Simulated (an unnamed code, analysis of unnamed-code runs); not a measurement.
## Charge-transition level of Cu on a Zn site in ZnO (PBE+U): cost of one run

unnamed code; plane-wave PAW DFT, PBE+U; relaxation of all atoms of a defect supercell. The cell holds 72 atoms.

Input file relax1/input.yaml:

```yaml
relax:
  f_tol: 0.02
  max_steps: 80
  random_displacement: { amplitude: 0.05, seed: 300 }
crystal:
  lattice:
    - [9.83855992, 0.0, 0.0]
    - [-4.91927996, 8.52044283, 0.0]
    - [0.0, 0.0, 10.58650209]
  atoms:
    - { symbol: Zn, position: [0.111111111, 0.222222222, 0.249983552] }
    - { symbol: Zn, position: [0.222222222, 0.111111111, -1.6448e-05] }
[... 22 atom lines left out ...]
    - { symbol: Zn, position: [0.444444444, 0.222222222, 0.249983552] }
[... 2 atom lines left out ...]
    - { symbol: O, position: [0.444444444, 0.222222222, 0.439521448] }
    - { symbol: Zn, position: [0.444444444, 0.222222222, 0.749983552] }
[... 3 atom lines left out ...]
    - { symbol: Zn, position: [0.444444444, 0.555555556, 0.249983552] }
[... 2 atom lines left out ...]
    - { symbol: O, position: [0.444444444, 0.555555556, 0.439521448] }
    - { symbol: Zn, position: [0.444444444, 0.555555556, 0.749983552] }
    - { symbol: Cu, position: [0.555555556, 0.444444444, 0.499983552] }
    - { symbol: O, position: [0.555555556, 0.444444444, 0.689521448] }
[... 17 atom lines left out ...]
    - { symbol: Zn, position: [0.777777778, 0.555555556, 0.249983552] }
[... 2 atom lines left out ...]
    - { symbol: O, position: [0.777777778, 0.555555556, 0.439521448] }
    - { symbol: Zn, position: [0.777777778, 0.555555556, 0.749983552] }
    - { symbol: Zn, position: [0.888888889, 0.444444444, 0.499983552] }
[... 9 atom lines left out ...]
    - { symbol: O, position: [0.777777778, 0.888888889, 0.939521448] }
  host:
    repeats: [3, 3, 2]
    atoms:
      - { symbol: Zn, position: [0.333333333, 0.666666667, 0.499967103] }
      - { symbol: Zn, position: [0.666666667, 0.333333333, -3.2897e-05] }
      - { symbol: O, position: [0.666666667, 0.333333333, 0.379042897] }
      - { symbol: O, position: [0.333333333, 0.666666667, 0.879042897] }
total_charge: -1
basis:
  ecutwfc: 420
  xc_grid: 2
hamiltonian:
  xc: pbe
  hubbard: { sites: [{ species: Cu, l: d, u_eff: 5.0 }] }
kpoints:
  mp_grid: { grid: [1, 1, 1], shift: [0.25, 0.25, 0.25] }
scf:
  occupations: { method: fermi_dirac, width: 0.01 }
  max_iter: 120
output:
  forces: true
  charged_corrections:
    epsilon: [5.21, 5.21, 5.27]
    static_epsilon: [10.56, 10.56, 11.59]
    defect_position: [0.555556, 0.444444, 0.499984]
checkpoint:
  write: "../relax1.run"
  compress: false
  write_wavefunctions: true
  write_every: 100000
```

Launch:

```
dft run input.yaml --threads 4 --pin off --max-ram 14131MiB --backend cpu --events-out ev --progress --plain --runs-dir out
```

For reference, a run of the same kind (72 atoms, 1 k-point, 400 bands, 17,351 plane waves and two spins; 200 SCF cycles) took 18 min and 4 GiB on the same hardware.

Q: Estimate wall time and peak memory on 4 threads of Arm Neoverse V2, shared host.

A cutoff of 420 eV is a sphere of radius 10.5 Å⁻¹, so a cell of 887 Å³ holds about V·G³/6π² = 17,344 plane waves. At two electrons a band, the 656 electrons need 328 bands, and 72 more are carried. The run has 1 k-point, 400 bands and 17,351 plane waves. Taking the work of a cycle as k-points × spins × bands × plane waves, that is 0.5 times the reference, or 8.8 min at the reference's 200 cycles. The run needed 35 SCF cycles over 5 ionic steps, which makes it about 92 s. One copy of the wavefunctions takes 0.1 GiB at 16 bytes a coefficient, against 0.21 GiB in the reference; grids, projectors and work arrays come on top. Measured: about 1.7 min, with a peak of 2.3 GiB. The estimate holds within 25 %.

[Logs are printed without paths, hosts, clocks, repeated set-up lines and the standing remarks that a program may print on its own settings, such as how far it seeks lower states.]

[Hosts, paths, dates, database ids (printed as entryN), source tags and the programs' standing remarks are cut or masked in the printed files.]

[For some hosts the program warned that the k-mesh of the response run may be too coarse for force constants and the static dielectric constant; such warnings are not shown here.]
